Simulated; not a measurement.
# Band gap of Bi2Te2Pb2S3 (P-3m1) from density functionals to GW

What gap does each level of theory give for Bi2Te2Pb2S3 (P-3m1), and in what time?

Calculated with an electronic-structure code; density functionals, hybrids and G0W0, plane waves, PAW.

## (1) Set-up

It takes space group P-3m1 (No. 164, trigonal). Conventional cell: a = 4.258 Å, b = 4.258 Å, c = 16.943 Å, α = 90.00°, β = 90.00°, γ = 120.00°. Nearest to Bi lie 3 S at 3.02 Å and 3 Te at 3.04 Å. Te has 3 Bi at 3.04 Å nearest. Pb has 6 S at 2.99 to 3.00 Å nearest. S has 3 Pb at 2.99 Å and 3 Bi at 3.02 Å nearest. S has 6 Pb at 3.00 Å nearest. Farther neighbours and most contacts between anions are not listed.

The cell and positions come from the Crystallography Open Database and are kept as given unless a step says otherwise. Spin-orbit coupling is left out unless a step names it. The default PAW set here is soft_2. Its files were made with PBE.

## (2) LDA on the 6×6×2 mesh

This step: DFT, LDA, plane waves, PAW.

input.yaml

```yaml
crystal:
  lattice:
    - [4.25788, 0.0, 0.0]
    - [-2.12894, 3.6874322463, 0.0]
    - [0.0, 0.0, 16.9431]
  atoms:
    - { symbol: Bi, position: [0.0, 0.0, 0.19477] }
    - { symbol: Bi, position: [0.0, 0.0, 0.80523] }
    - { symbol: Te, position: [0.3333333333, 0.6666666667, 0.9106] }
    - { symbol: Te, position: [0.6666666667, 0.3333333333, 0.0894] }
    - { symbol: Pb, position: [0.3333333333, 0.6666666667, 0.60123] }
    - { symbol: Pb, position: [0.6666666667, 0.3333333333, 0.39877] }
    - { symbol: S, position: [0.3333333333, 0.6666666667, 0.29817] }
    - { symbol: S, position: [0.6666666667, 0.3333333333, 0.70183] }
    - { symbol: S, position: [0.0, 0.0, 0.5] }
kpoints:
  mp_grid: { grid: [6, 6, 2] }
  band_path:
    path:
      - [0.0, 0.0, 0.0]
      - [0.5, 0.0, 0.0]
      - [0.33333333, 0.33333333, 0.0]
      - [0.0, 0.0, 0.5]
      - [0.5, 0.0, 0.5]
      - [0.33333333, 0.33333333, 0.5]
    npoints: 1
hamiltonian:
  xc: lda
scf:
  occupations: { method: fixed }
  n_extra_bands: 7
output:
  eigenvalues: true
  write_density: true
  write_potential: true
  elf: true
  volumetric_format: npy
```

Launch:

```bash
> dft run input.yaml --threads 3 --pin off --max-ram 64512MiB --backend cuda --events-out ev --progress --plain --runs-dir out --devices 1 --max-vram 24GiB  # rebuilt from the run's record
```

Numbers of over 12 decimals in the logs are rounded to 6 here.

Log:

```text
scf.n_extra_bands = 7 over 54 filled bands (N_el = 108.0): the run solves 61 bands
GPUs: using 1 of 1 available (devices: 1).
Engine: dft, x86_64-unknown-linux-gnu
Pseudopotentials: kind: paw
Pseudopotential: Bi, paw, valence charge 15, recommended cutoff 420 eV (normal), Bi.paw
Pseudopotential: Te, paw, valence charge 16, recommended cutoff 420 eV (normal), Te.paw
Pseudopotential: Pb, paw, valence charge 14, recommended cutoff 420 eV (normal), Pb.paw
Pseudopotential: S, paw, valence charge 6, recommended cutoff 420 eV (normal), S.paw
Functional definition: SPW92
  exchange = slater_x
  correlation = pw_c
device memory: the entry about to start is reckoned to put 5.7 GiB on a device that reports 69.9 GiB free (of which the cap on the GPU budget leaves the run 24.0 GiB)
GPU FFT provider: cuFFT
GPU libraries: cuBLAS 13.8.2, cuFFT 12.4.0, cuSOLVER 12.3.4
Crystal: 9 atoms, lattice volume = 266.018 Å³
Basis set: ecut = 420 eV, 5175 PW (Γ)
Bands: 61, of which v1, the nominal top of the filled ones, is band 54 counted from 1 (53 counted from 0)
Symmetry: 12 space group operations
Space group: P-3m1 (ITA 164), of the structure as read, at distance tolerance 6.4e-5 Å
k-points: 14 of 72
Non-local potential: Bi, projectors of the file, l = 0: 2, l = 1: 2, l = 2: 2, l = 3: 2
Non-local potential: Te, projectors of the file, l = 0: 2, l = 1: 2, l = 2: 2, l = 3: 2
Non-local potential: Pb, projectors of the file, l = 0: 2, l = 1: 2, l = 2: 2, l = 3: 2
Non-local potential: S, projectors of the file, l = 0: 2, l = 1: 2, l = 2: 2
PAW form: soft (Blöchl's): semilocal exchange-correlation on the pseudo side does not see the compensation charge
PAW frozen core: Bi, regenerated for the run's functional, and the local potential with it (the file was generated under x = pbe(κ = 0.804, μ = 0.219515), c = pbe(β = 0.066725))
PAW frozen core: Te, regenerated for the run's functional, and the local potential with it (the file was generated under x = pbe(κ = 0.804, μ = 0.219515), c = pbe(β = 0.066725))
PAW frozen core: Pb, regenerated for the run's functional, and the local potential with it (the file was generated under x = pbe(κ = 0.804, μ = 0.219515), c = pbe(β = 0.066725))
PAW frozen core: S, regenerated for the run's functional, and the local potential with it (the file was generated under x = pbe(κ = 0.804, μ = 0.219515), c = pbe(β = 0.066725))
PAW one-centre angular grid: Bi, 590 points (default); XC on 64 Gauss nodes
PAW one-centre angular grid: Te, 590 points (default); XC on 64 Gauss nodes
PAW one-centre angular grid: Pb, 590 points (default); XC on 64 Gauss nodes
PAW one-centre angular grid: S, 110 points (default); XC on 64 Gauss nodes
Initial density: superposition of atomic densities (neutral atoms: chi_scale 0, normalization atom), corrected by the library's trained network
Initial wavefunctions: pseudopotential atomic-orbital guess
GPU buffer pool allocated for 108000 grid points (all kernels)
GPU transforms: local potential and band sums: pruned to the plane-wave sphere, on 30×30×120
Functional: x = slater, c = lda
SCF iter   1: F=—  HF=-63642.818892 eV  |F-HF|=—  |Δ(HF+E_count)|=         —  Δρ=4.93e-3  dr2=7.74e-2  ethr=1.77e-3  ⟨swp⟩=5.1  Hψ=3095  notcnv=0  defer=63
preconditioner: auto → Resta (q_TF=auto, 2.348 Å⁻¹)  ε∞=4.0  [insulator: Δε(μ)=0.237 eV  Ē_g=10.901 eV  n_scr=66 (ndim 8)  ℏωp=18.8 eV  f_vac=0.010  ε∞_Penn≈4.0]
SCF iter   2: F=—  HF=-63642.797402 eV  |F-HF|=—  |Δ(HF+E_count)|=   2.15e-2  Δρ=2.25e-3  dr2=9.63e-3  ethr=7.17e-5  ⟨swp⟩=2.1  Hψ=1169  notcnv=0  defer=70
SCF iter   3: F=—  HF=-63642.794511 eV  |F-HF|=—  |Δ(HF+E_count)|=   2.89e-3  Δρ=5.64e-4  dr2=8.38e-4  ethr=8.91e-6  ⟨swp⟩=2.6  Hψ=1553  notcnv=0  defer=70
SCF iter   4: F=—  HF=-63642.794457 eV  |F-HF|=—  |Δ(HF+E_count)|=   5.34e-5  Δρ=1.27e-4  dr2=1.42e-4  ethr=7.76e-7  ⟨swp⟩=2.0  Hψ=1196  notcnv=0  defer=69
SCF iter   5: F=—  HF=-63642.794221 eV  |F-HF|=—  |Δ(HF+E_count)|=   2.37e-4  Δρ=7.83e-5  dr2=2.26e-4  ethr=1.31e-7  ⟨swp⟩=2.0  Hψ=1013  notcnv=0  defer=37
SCF iter   6: F=—  HF=-63642.794330 eV  |F-HF|=—  |Δ(HF+E_count)|=   1.10e-4  Δρ=3.64e-5  dr2=2.33e-5  ethr=1.31e-7  ⟨swp⟩=2.0  Hψ=873  notcnv=0  defer=23
SCF iter   7: F=—  HF=-63642.794524 eV  |F-HF|=—  |Δ(HF+E_count)|=   1.94e-4  Δρ=1.33e-5  dr2=1.87e-6  ethr=2.16e-8  ⟨swp⟩=2.0  Hψ=956  notcnv=0  defer=22
SCF iter   8: F=-63642.794524 eV  HF=-63642.794524 eV  |F-HF|=2.18e-8  |Δ(HF+E_count)|=   6.68e-8  Δρ=3.35e-6  dr2=7.71e-8  ethr=9.26e-11  ⟨swp⟩=10.6  Hψ=3841  notcnv=0
SCF 1 converged in 8 iterations: F = -63642.794524 eV  dr2 = 7.71e-8
[...]
device memory: the entry about to start is reckoned to put 3.8 GiB on a device that reports 69.8 GiB free (of which the cap on the GPU budget leaves the run 24.0 GiB)
NSCF: frozen V_eff on 6 k-points
SCF converged after 8 iterations
Free energy (F): -63642.794524 eV
Harris-Foulkes:  -63642.794524 eV  (|F-HF|=2.18e-8)
Internal energy: -63642.794524 eV  (E = F + TS)
E sigma→0 (E₀):  -63642.794524 eV
Fermi energy:    7.971397 eV
--- Per-component energies (eV) ---
  E_band       = -915.118403
  E_kinetic    = 1858.733592
  E_local      = -8742.207181  (includes V_loc(G=0)·N_el)
  E_nonlocal   = 1317.693308
  E_hartree    = 3851.822868
  E_xc         = -1275.826901
  E_vxc        = -1028.754521  (∫ρ·V_xc dr)
  E_paw        = -51631.489993  (= ΣΔE_a)
  E_vpaw       = -2024.239523  (= ΣTr[D̂ρ^β])
  E_aug_tail   = -0.001358  (compensation charges beyond the density's cutoff)
  E_ewald      = -9023.170577
  E_core_change = 1.651718  (= ΣΔE_core)
  E_smearing   = -0.000000  (= −TS)
  E_closure    = -0.000000  (closes the sum)
  Σ components = -63642.794524   (vs F -63642.794524, Δ=0.00e0)
--- Band table (eV; the first three rows and the last of 14) ---
  k-point 0: bands = [... 50 lower, 7.1038, 7.1752, 7.1752, 7.9714, 8.2439, 9.2069, 9.3906, 9.3906, ... 3 higher]
  k-point 1: bands = [... 50 lower, 7.1609, 7.1609, 7.3796, 7.6148, 8.6678, 8.9126, 9.5339, 9.5339, ... 3 higher]
  k-point 2: bands = [... 50 lower, 6.9866, 7.0653, 7.0966, 7.6422, 9.0215, 9.4364, 9.8022, 10.0096, ... 3 higher]
  k-point 13: bands = [... 50 lower, 6.7031, 6.7272, 6.8399, 6.8399, 9.8827, 9.8827, 10.2533, 10.6069, ... 3 higher]
```

Wall time 2.5 s (1 × NVIDIA H100 80GB HBM3 (shared by 3 runs) with 3 threads of AMD EPYC 7R13 (Zen 3), shared host); peak memory 1.1 GiB; 3.5 s of CPU time.

Numbers from this step:

| Property | Result |
| --- | --- |
| gap | 0.2725 eV |
| valence top at | Γ |
| conduction bottom at | Γ |
| least direct gap | 0.2725 eV |

Over mesh and listed points the gap is 0.272 eV, direct, at k = Γ.

## (3) PBEsol on the 6×6×2 mesh

This step: DFT, PBEsol, plane waves, PAW.

Edit input.yaml of step 2 so:

```diff
@@ -27,3 +27,3 @@
 hamiltonian:
-  xc: lda
+  xc: pbesol
 scf:
@@ -33,5 +33 @@
   eigenvalues: true
-  write_density: true
-  write_potential: true
-  elf: true
-  volumetric_format: npy
```

Log:

```text
[...]
GPUs: using 1 of 1 available (devices: 1).
[...]
GPU FFT provider: cuFFT
GPU libraries: cuBLAS 13.8.2, cuFFT 12.4.0, cuSOLVER 12.3.4
Crystal: 9 atoms, lattice volume = 266.018 Å³
Basis set: ecut = 420 eV, 5175 PW (Γ)
Bands: 61, of which v1, the nominal top of the filled ones, is band 54 counted from 1 (53 counted from 0)
Symmetry: 12 space group operations
[...]
k-points: 14 of 72
[...]
GPU buffer pool allocated for 108000 grid points (all kernels)
[...]
SCF iter   1: F=—  HF=-64455.189800 eV  |F-HF|=—  |Δ(HF+E_count)|=         —  Δρ=3.47e-3  dr2=5.86e-2  ethr=1.77e-3  ⟨swp⟩=5.3  Hψ=3086  notcnv=0  defer=63
[...]
SCF iter   8: F=-64455.173030 eV  HF=-64455.173030 eV  |F-HF|=2.76e-8  |Δ(HF+E_count)|=   4.31e-7  Δρ=3.40e-6  dr2=4.79e-8  ethr=9.26e-11  ⟨swp⟩=11.0  Hψ=3651  notcnv=0
SCF 1 converged in 8 iterations: F = -64455.173030 eV  dr2 = 4.79e-8
[...]
NSCF: frozen V_eff on 6 k-points
SCF converged after 8 iterations
Free energy (F): -64455.173030 eV
[...]
Internal energy: -64455.173030 eV  (E = F + TS)
E sigma→0 (E₀):  -64455.173030 eV
Fermi energy:    8.159874 eV
[...]
--- Band table (eV; the first three rows and the last of 14) ---
  k-point 0: bands = [... 50 lower, 7.2938, 7.3493, 7.3493, 8.1599, 8.4583, 9.4066, 9.6046, 9.6046, ... 3 higher]
  k-point 1: bands = [... 50 lower, 7.3364, 7.3364, 7.5710, 7.8118, 8.8664, 9.1249, 9.7448, 9.7448, ... 3 higher]
  k-point 2: bands = [... 50 lower, 7.1652, 7.2323, 7.2696, 7.8230, 9.2370, 9.6412, 10.0210, 10.2315, ... 3 higher]
  k-point 13: bands = [... 50 lower, 6.8877, 6.8937, 7.0144, 7.0144, 10.0895, 10.0895, 10.4736, 10.8223, ... 3 higher]
```

Elapsed: 6.9 s, on 1 × NVIDIA H100 80GB HBM3 (shared by 3 runs) with 3 threads; peak memory 0.99 GiB.

Numbers from this step:

```
gap                  : 0.2985 eV
valence top at       : Γ
conduction bottom at : Γ
least direct gap     : 0.2985 eV
```

Over mesh and listed points the gap is 0.298 eV, direct, at k = Γ. PBEsol against LDA: 0.298 − 0.272 = +0.026 eV, with the same mesh, files and cutoff, and both edges at the same k points.

## (4) PBE on the 6×6×2 mesh

Levels along a band path and on the mesh show where this functional puts the band edges.

This step: DFT, PBE, plane waves, PAW.

Edit input.yaml of step 3 so:

```diff
@@ -19,13 +19,10 @@
     path:
-      - [0.0, 0.0, 0.0]
-      - [0.5, 0.0, 0.0]
-      - [0.33333333, 0.33333333, 0.0]
-      - [0.0, 0.0, 0.5]
-      - [0.5, 0.0, 0.5]
-      - [0.33333333, 0.33333333, 0.5]
-    npoints: 1
+      - [[0.0, 0.0, 0.0], [0.5, 0.0, 0.0], [0.33333333, 0.33333333, 0.0], [0.0, 0.0, 0.0], [0.0, 0.0, 0.5], [0.5, 0.0, 0.5], [0.33333333, 0.33333333, 0.5], [0.0, 0.0, 0.5]]
+      - [[0.5, 0.0, 0.5], [0.5, 0.0, 0.0]]
+      - [[0.33333333, 0.33333333, 0.5], [0.33333333, 0.33333333, 0.0]]
+    npoints: 10
 hamiltonian:
-  xc: pbesol
+  xc: pbe
 scf:
-  occupations: { method: fixed }
+  occupations: { method: fermi_dirac, width: 0.02 }
   n_extra_bands: 7
@@ -33 +30,5 @@
   eigenvalues: true
+  write_density: true
+  write_potential: true
+  elf: true
+  volumetric_format: npy
```

Log:

```text
[...]
GPUs: using 1 of 1 available (devices: 1).
[...]
GPU FFT provider: cuFFT
GPU libraries: cuBLAS 13.8.2, cuFFT 12.4.0, cuSOLVER 12.3.4
Crystal: 9 atoms, lattice volume = 266.018 Å³
Basis set: ecut = 420 eV, 5175 PW (Γ)
Bands: 61, of which v1, the nominal top of the filled ones, is band 54 counted from 1 (53 counted from 0)
Symmetry: 12 space group operations
[...]
k-points: 14 of 72
[...]
--- Band table (eV; the first three rows and the last of 14) ---
  k-point 0: bands = [... 50 lower, 7.4515, 7.4900, 7.4900, 8.3084, 8.6890, 9.5977, 9.7853, 9.7853, ... 3 higher]
  k-point 1: bands = [... 50 lower, 7.4781, 7.4781, 7.7268, 7.9900, 9.0667, 9.3259, 9.9196, 9.9196, ... 3 higher]
  k-point 2: bands = [... 50 lower, 7.3181, 7.3688, 7.4101, 7.9640, 9.4459, 9.8328, 10.1977, 10.4181, ... 3 higher]
  k-point 13: bands = [... 50 lower, 7.0392, 7.0458, 7.1604, 7.1604, 10.2756, 10.2756, 10.6729, 10.9986, ... 3 higher]
[key lines of the parts left out:]
SCF converged after 7 iterations
Free energy (F): -65275.656057 eV
Fermi energy:    8.498703 eV
```

Run time: 14 s. Hardware: 1 × NVIDIA H100 80GB HBM3 (shared by 3 runs) with 3 threads; peak memory 1.1 GiB; 28 s of CPU time.

This step gave:

```yaml
gap: 0.3806 eV
valence_top_at: Γ
conduction_bottom_at: Γ
least_direct_gap: 0.3806 eV
```

Over mesh and path the gap is 0.381 eV, direct, at k = Γ. PBE against PBEsol: 0.381 − 0.298 = +0.083 eV. The runs also differ in occupations, so how much of this comes from the functional alone is not known.

## (5) PBE+SOC on the 6×6×2 mesh

This run has two-component orbitals with spin-orbit coupling.

This step: DFT, PBE with spin-orbit coupling, plane waves, PAW.

input.yaml, the sections that differ from step 4:

```yaml
kpoints:
  mp_grid: { grid: [6, 6, 2] }
  band_path:
    path:
      - [0.0, 0.0, 0.0]
      - [0.5, 0.0, 0.0]
      - [0.33333333, 0.33333333, 0.0]
      - [0.0, 0.0, 0.5]
      - [0.5, 0.0, 0.5]
      - [0.33333333, 0.33333333, 0.5]
    npoints: 1
scf:
  occupations: { method: fermi_dirac, width: 0.02 }
  n_extra_bands: 14
magnetization:
  noncollinear: true
  spin_orbit: true
output:
  eigenvalues: true
# crystal, hamiltonian: as in step 4
```

Log:

```text
[...]
GPUs: using 1 of 1 available (devices: 1).
[...]
non-collinear run that drives no moment, with spin-orbit: no starting moment large enough to seed its density (crystal.atoms[].spin), no starting occupations that ask for one, no magnetisation constraint and no magnetic field, so the semilocal B_xc is pinned to zero
[...]
GPU FFT provider: cuFFT
[...]
k-point 0: bands = [... 104 lower, 7.7648, 7.7648, 8.1229, 8.1229, 8.3798, 8.3798, 8.8144, 8.8144, ... 10 higher]
  k-point 1: bands = [... 104 lower, 7.7599, 7.7599, 8.0545, 8.0545, 8.5656, 8.5656, 8.5979, 8.5979, ... 10 higher]
  k-point 2: bands = [... 104 lower, 7.4187, 7.4187, 7.9950, 7.9950, 8.8811, 8.8811, 9.4178, 9.4178, ... 10 higher]
  k-point 13: bands = [... 104 lower, 7.1242, 7.1242, 7.1710, 7.1710, 9.6469, 9.6469, 10.1694, 10.1694, ... 10 higher]
[key lines of the parts left out:]
SCF converged after 10 iterations
Magnetization: |M| = 0.0000 μB,  M = (+0.0000, +0.0000, +0.0000) μB
Free energy (F): -65441.386625 eV
Fermi energy:    8.251743 eV
```

Elapsed: 4.1 s, on 1 × NVIDIA H100 80GB HBM3 (shared by 3 runs) with 3 threads; peak memory 1.3 GiB.

This step gave:

| Item | Value |
| --- | --- |
| gap | 0.2569 eV |
| valence top at | Γ |
| conduction bottom at | Γ |
| least direct gap | 0.2569 eV |

Over mesh and listed points the gap is 0.257 eV, direct, at k = Γ. PBE+SOC against PBE: 0.257 − 0.381 = −0.124 eV, with the same mesh, set of files (read in its fully relativistic form for the spin-orbit run) and cutoff, and both edges at the same k points. The spin-orbit run sees mesh and listed points alone, so its gap is an upper bound: the coupling can move an edge off these points, and the change over the zone, its sign included where it is small, is not known.

## (6) r2SCAN on the 6×6×2 mesh

r2SCAN is a meta-GGA: it depends on the kinetic-energy density as well as on the density and its gradient.

This step: DFT, r2SCAN, plane waves, PAW.

Edit input.yaml of step 5 so:

```diff
@@ -27,9 +27,6 @@
 hamiltonian:
-  xc: pbe
+  xc: r2scan
 scf:
-  occupations: { method: fermi_dirac, width: 0.02 }
-  n_extra_bands: 14
-magnetization:
-  noncollinear: true
-  spin_orbit: true
+  occupations: { method: fixed }
+  n_extra_bands: 7
 output:
```

Log:

```text
[...]
GPUs: using 1 of 1 available (devices: 1).
[...]
GPU FFT provider: cuFFT
GPU libraries: cuBLAS 13.8.2, cuFFT 12.4.0, cuSOLVER 12.3.4
Crystal: 9 atoms, lattice volume = 266.018 Å³
Basis set: ecut = 500 eV, 6787 PW (Γ), exchange–correlation on 128×128×500 points (64 copies of the dense FFT grid, shifted against one another)
[...]
--- Band table (eV; the first three rows and the last of 14) ---
  k-point 0: bands = [... 50 lower, 7.2643, 7.2643, 7.3257, 8.1858, 8.8111, 9.6685, 9.7949, 9.7949, ... 3 higher]
  k-point 1: bands = [... 50 lower, 7.2536, 7.2536, 7.6241, 7.9137, 9.1253, 9.4167, 9.9243, 9.9243, ... 3 higher]
  k-point 2: bands = [... 50 lower, 7.1335, 7.1487, 7.2226, 7.8104, 9.5387, 9.9045, 10.2198, 10.4706, ... 3 higher]
  k-point 13: bands = [... 50 lower, 6.8413, 6.8771, 6.9696, 6.9696, 10.3732, 10.3732, 10.8004, 11.0655, ... 3 higher]
[key lines of the parts left out:]
SCF converged after 8 iterations
Free energy (F): -65375.215525 eV
Fermi energy:    8.185806 eV
```

Wall time 7.3 s (1 × NVIDIA H100 80GB HBM3 (shared by 3 runs) with 3 threads); peak memory 1.3 GiB; 15 s of CPU time.

This step gave:

- gap: 0.6253 eV
- valence top at: Γ
- conduction bottom at: Γ
- least direct gap: 0.6253 eV

Over mesh and listed points the gap is 0.625 eV, direct, at k = Γ. r2SCAN against PBE: 0.625 − 0.381 = +0.244 eV. The runs also differ in plane-wave cutoff (420 eV and 500 eV), so how much of this comes from the functional alone is not known.

## (7) HSE06 on the 6×6×2 mesh

HSE06 mixes in a quarter of exact exchange at short range.

This step: DFT, HSE06, plane waves, PAW.

Edit input.yaml of step 6 so:

```diff
@@ -27,3 +27,3 @@
 hamiltonian:
-  xc: r2scan
+  xc: hse06
 scf:
```

Log:

```text
[...]
GPUs: using 1 of 1 available (devices: 1).
[...]
davidson cushion auto → on  (no smearing: the cushion is to keep the highest requested band from converging to the state above it; pin scf.eigensolver.cushion to override)
[...]
GPU FFT provider: cuFFT
GPU libraries: cuBLAS 13.8.2, cuFFT 12.4.0, cuSOLVER 12.3.4
Crystal: 9 atoms, lattice volume = 266.018 Å³
Basis set: ecut = 420 eV, 5175 PW (Γ)
[...]
Fermi energy:    8.021725 eV
[...]
--- Band table (eV; the first three rows and the last of 14) ---
  k-point 0: bands = [... 50 lower, 7.0496, 7.0496, 7.1059, 8.0217, 8.8158, 9.7280, 9.9230, 9.9230, ... 3 higher]
  k-point 1: bands = [... 50 lower, 7.0405, 7.0405, 7.4279, 7.7477, 9.1441, 9.4431, 10.0607, 10.0607, ... 3 higher]
  k-point 2: bands = [... 50 lower, 6.9026, 6.9142, 6.9959, 7.6177, 9.6010, 9.9812, 10.3735, 10.6311, ... 3 higher]
  k-point 13: bands = [... 50 lower, 6.5604, 6.6285, 6.7182, 6.7182, 10.4658, 10.4658, 10.9251, 11.2409, ... 3 higher]
[key lines of the parts left out:]
Free energy (F): -65300.621393 eV
```

Elapsed: 63 s, on 1 × NVIDIA H100 80GB HBM3 (shared by 3 runs) with 3 threads; peak memory 2.2 GiB.

Numbers from this step:

```
gap                     : 0.7941 eV
valence top at          : Γ
conduction bottom at    : Γ
least direct gap        : 0.7941 eV
exact-exchange fraction : 0.25
```

Over mesh and listed points the gap is 0.794 eV, direct, at k = Γ. HSE06 against PBE: 0.794 − 0.381 = +0.413 eV, with the same mesh, files and cutoff, and both edges at the same k points.

(Continued in part 2 of 2.)

[Paths, hosts, dates, memory and timing lines, banners, echoed tables and standing remarks are left out of the program output.]

[Logs are printed without paths, hosts, clocks, repeated set-up lines and the standing remarks that a program may print on its own settings, such as how far it seeks lower states.]

[Runs of the session that timed out or met a known fault of the program may be left out.]

[Cells called generated may have been cut or substituted from an entry of the Crystallography Open Database or the Materials Project.]

[Hosts, paths, dates, database ids (printed as entryN), source tags and the programs' standing remarks are cut or masked in the printed files.]

[Where an RPA ε∞ is given, it is that of the G0W0 mesh and is not shown converged in it. Names of k-points follow the symmetry that the program found, which can be lower than the space group named. Band edges on a path are those of the sampled points; other points can move an edge, and change direct to indirect where valleys lie close.]

[Hybrid gaps are those of their k-mesh and are not shown converged in it.]
